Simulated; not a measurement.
# The substitutional impurity Mg_Si in Si3N4 (P6_3/m) at charge −2, part 2 of 2

How does the lattice of Si3N4 (P6_3/m) respond to Mg_Si at charge −2, and which states lie at the filling edge? The model is a cell of 126 host atoms with 1 Si taken out and 1 Mg put in.

Plane-wave PAW DFT, PBEsol; relaxation and single points of a defect supercell at fixed charge in a uniform background.

So far: Starting point; Geometry, PBEsol.

## (2) Geometry, PBEsol (continued)

Level of this step: plane-wave PAW DFT, PBEsol; relaxation of all atoms of a defect supercell at fixed charge in a uniform background; PAW set soft_1.

Relaxation path:

```csv
step,energy less that of the first step (eV),largest force component (eV/Å)
1,0.0000,7.4982
2,-5.4518,4.0543
3,-8.4245,0.5100
4,-8.4665,0.1124
5,-8.4699,0.0274
6,-8.4703,0.0189
```

The atoms that moved most (Å, from the sites as typed, ahead of the random displacement):

```
atom      dx      dy      dz  length
 N71   0.053   0.125  -0.174   0.221
N113   0.052   0.124   0.174   0.220
 N62   0.164  -0.137   0.000   0.213
 N67  -0.114  -0.098   0.000   0.151
 N76   0.008  -0.131   0.000   0.132
 N35   0.011   0.105  -0.022   0.107
N119   0.011   0.105   0.021   0.107
N116   0.050   0.031   0.017   0.062
```

The largest force component ends at 0.0189 eV/Å, within the tolerance of 0.02 eV/Å. The energy fell by 8.47 eV, counted from the randomly displaced start.

Neighbours of Mg44 at the end:

```csv
atom,distance (Å)
N71,1.930
N113,1.930
N62,1.943
N67,1.949
Si2,2.908
Si86,2.908
Si56,2.992
N83,3.040
Si89,3.061
Si47,3.061
Si52,3.068
```

## (3) Single point

The relaxed structure is kept and the sampling changed to a 2×2×2 shifted mesh. This run also reports how far each state near the gap is spread.

The sampling is now a 2×2×2 shifted mesh.

The input, qm2.point/input.yaml:

```yaml
crystal:
  checkpoint: "../qm2.relax.run"
  host: checkpoint
total_charge: -2
basis:
  ecutwfc: 420
  xc_grid: 2
hamiltonian:
  xc: pbesol
  pseudopotentials: { kind: paw, paw: { folder: soft_1 }, xc_functional: pbe }
kpoints:
  mp_grid: { grid: [2, 2, 2], shift: [0.5, 0.5, 0.5] }
scf:
  occupations: { method: fermi_dirac, width: 0.01 }
  max_iter: 100
output:
  forces: true
  eigenvalues: true
  charged_corrections:
    epsilon: [4.29, 4.29, 4.37]
    static_epsilon: [8.29, 8.29, 8.25]
    defect_position: [0.352834, 0.473222, 0.583333]
  eigenstates: { localisation: true }
  populations: true
checkpoint:
  read: "../qm2.relax.run"
  write: "../qm2.point.run"
  compress: false
  write_wavefunctions: false
  write_every: 100000
```

Launch:

```bash
> dft run input.yaml --threads 4 --pin off --max-ram 15073MiB --backend cpu --events-out ev --progress --plain --runs-dir out
```

Numbers of over 12 decimals in the logs are rounded to 6 here.

Output:

```text
[...]
crystal.checkpoint: the structure is that of <dir>, a `relax` run, at its step 6: its result, under pbesol at a charge of -2 e; 126 atoms read, 0 with a starting moment; crystal.structure_sha256 for this input is
[...]
Crystal: 126 atoms, lattice volume = 1318.628 Å³
Basis set: ecut = 420 eV, 25805 PW (Γ), exchange–correlation on 180×180×120 points (8 copies of the dense FFT grid, shifted against one another)
Bands: 418, of which v1, the nominal top of the filled ones, is band 292 counted from 1 (291 counted from 0)
Symmetry: 1 space group operations
[...]
k-points: 4 of 8 (time reversal used)
[...]
Stability of the state it starts from, as read at its close in the unpolarized treatment: not read negative (Ritz values of 1 − χ₀K, real part plus size of imaginary part, from 1.1 to 1.4, by its mixing steps under no symmetry)
[...]
iter 1 solved again at ethr=2.04e-7 eV; its pass at ethr=3.10e-3 eV (dr2=1.19e-3 eV) is discarded
[...]
SCF iter   4: F=-62233.647101 eV  HF=-62233.647101 eV  |F-HF|=2.23e-8  |Δ(HF+E_count)|=   5.09e-8  Δρ=1.10e-6  dr2=2.63e-8  ethr=1.71e-11  ⟨swp⟩=9.5  Hψ=7122  notcnv=0
SCF 1 converged in 4 iterations: F = -62233.647101 eV  dr2 = 2.63e-8
[...]
SCF converged after 4 iterations
Free energy (F): -62233.647101 eV
[...]
Internal energy: -62233.647101 eV  (E = F + TS)
E sigma→0 (E₀):  -62233.647101 eV
Fermi energy:    10.440528 eV
[...]
--- Forces (eV/Å), atoms counted from 1 ---
  atom   1  Si     0.00247506     0.00102174     0.00179649
  atom   2  Si     0.00291648    -0.01157202    -0.00553902
  [... 41 atoms left out ...]
  atom  44  Mg     0.01658728    -0.01945688     0.00237136
  [... 4 atoms left out ...]
  atom  49  Si     0.00250390     0.00162355    -0.00055856
  [... 2 atoms left out ...]
  atom  52  Si     0.00446384     0.00608859    -0.00047043
  [... 3 atoms left out ...]
  atom  56  Si    -0.00245366     0.00420307    -0.00117984
  [... 5 atoms left out ...]
  atom  62  N      0.00154751    -0.00961342    -0.00114365
  [... 4 atoms left out ...]
  atom  67  N     -0.00880204    -0.00175694    -0.00067491
  [... 3 atoms left out ...]
  atom  71  N     -0.00345207     0.00456891     0.00674881
  [... 14 atoms left out ...]
  atom  86  Si     0.00285225    -0.00868633     0.00483547
  [... 26 atoms left out ...]
  atom 113  N     -0.00132582     0.00513284    -0.00722159
  [... 13 atoms left out ...]
  max |Σ_I F_I| component: 3.74e-5 eV/Å
[...]
F Makov-Payne    = n/a  (the rows are of the electrons' constant alone; dft place-levels tells what screens the charge)
[...]
--- Band table (eV) ---
[...]
[... further k-points left out ...]
--- Löwdin populations: 126 sites ---
  site symbol       q [e]
     0     Si      2.6531
     1     Si      2.6814
  [... 41 atoms left out ...]
    43     Mg      8.3956
  [... 4 atoms left out ...]
    48     Si      2.6740
  [... 2 atoms left out ...]
    51     Si      2.6803
  [... 3 atoms left out ...]
    55     Si      2.6814
  [... 5 atoms left out ...]
    61      N      6.1187
  [... 4 atoms left out ...]
    66      N      6.1082
  [... 3 atoms left out ...]
    70      N      6.1230
  [... 14 atoms left out ...]
    85     Si      2.6813
  [... 26 atoms left out ...]
   112      N      6.1230
  [... 13 atoms left out ...]
  spilling = 0.014103 (of n_electrons = 584.000000)
```

Run time: 3.7 min. Hardware: 4 threads of Arm Neoverse V1, shared host; peak memory 8.9 GiB; 14 min of CPU time.

In the SCF lines HF is the Harris–Foulkes energy and dr2 the Hartree energy of the density residual, in eV; the loop may stop once dr2 is under the threshold and the program's other checks hold. Hψ counts applications of the Hamiltonian.

Under PBEsol at a 2×2×2 shifted mesh the largest force component on this structure is 0.02 eV/Å.

States next to the filling edge at the first k-point, on the run's own zero (eigenstates.tsv). The participation number counts the atoms that a state is spread over, of 126; bands count from 0.

```
spin  band  energy (eV)  occupation  participation  largest share on  share
both   286        7.682        2.00           36.5               N76   0.08
both   287        7.734        2.00           26.5              N106   0.09
both   288        7.835        2.00           27.1               N71   0.11
both   289        7.883        2.00           18.5               N67   0.14
both   290        8.119        2.00           14.4               N67   0.19
both   291        8.300        2.00            4.4               N62   0.44
both   292       12.570        0.00           91.0               Si3   0.02
both   293       12.667        0.00           90.5             Si100   0.03
both   294       12.689        0.00          100.4              Si13   0.03
both   295       12.821        0.00           71.1              Si51   0.03
both   296       12.883        0.00           80.3              Si45   0.03
```

Under PBEsol at the first k-point of a 2×2×2 shifted mesh, the highest filled state is spread over 4 of 126 atoms, and the lowest empty one, 4.27 eV above it, is spread over 91 of 126 atoms.

Valence electrons by atom (Löwdin), nearest atoms first, with the excess over far atoms of the same element, which can also hold differences between inequivalent host sites (the log counts sites from 0):

| atom | distance from the centre (Å) | electrons | excess |
| --- | --- | --- | --- |
| Mg44 | 0.06 | 8.396 | - |
| N67 | 1.89 | 6.108 | 0.196 |
| N62 | 1.95 | 6.119 | 0.206 |
| N71 | 1.95 | 6.123 | 0.210 |
| N113 | 1.95 | 6.123 | 0.210 |
| Si2 | 2.91 | 2.681 | 0.028 |
| Si86 | 2.91 | 2.681 | 0.027 |
| Si56 | 3.03 | 2.681 | 0.028 |

From the caveats of place-levels on the PBEsol run of this state at a 2×2×2 shifted mesh, each cut to its opening words:

- charge −2: it parts from the run at its places by a charge that spreads by about 2.8 Å along one vector (1.5 Å or more is wide), by its potential at epsilon [4.29, 4.29, [...]

## (4) Summary of results

```json
{"charge": "−2", "total moment": "none, the run has no spin polarisation", "energy gained in the first finished relaxation of this state as set up": "8.47 eV, from the randomly displaced start", "largest displacement from the ideal sites": "0.22 Å", "neighbours of Mg44": "N 1.93, N 1.93, N 1.94, N 1.95, Si 2.91, Si 2.91 Å", "move of Mg44 off its site": "0.06 Å", "highest filled state at the first k-point": "spread over 4 of 126 atoms", "lowest empty state at the first k-point": "4.27 eV above it, spread over 91 of 126 atoms"}
```

In words: At charge −2 the cell relaxes by 8.47 eV from its start (a figure that depends in part on that start) in its first finished relaxation; after the last one (PBEsol) atoms stand up to 0.22 Å from the ideal sites; at the first k-point the highest filled state is spread over 4 of 126 atoms and the lowest empty one lies 4.27 eV above it. place-levels (PBEsol) holds charge −2 at 0 μB, and puts (−1/−2) at 0.66 eV above the valence top, with a gap of 4.19 eV. The energy fell by 8.470 eV from the randomly displaced start; against the sites as typed, N71 ends farthest off, by 0.22 Å. Against a neutral run at the same places, place-levels reads the difference in charge as wide (2.83 Å where it is widest against the cell, wide from 1.51 Å); the carrier so read can be that of either run. Limits: the images are only 8.7 Å apart; PBEsol makes the gap too small and tends to spread out bound carriers.

[Logs are printed without paths, hosts, clocks, repeated set-up lines and the standing remarks that a program may print on its own settings, such as how far it seeks lower states.]

[Hosts, paths, dates, database ids (printed as entryN), source tags and the programs' standing remarks are cut or masked in the printed files.]

[A defect's name tells the site on which it was built; relaxed atoms can leave that site.]

[For some hosts the program warned that the k-mesh of the response run may be too coarse for force constants and the static dielectric constant; such warnings are not shown here.]
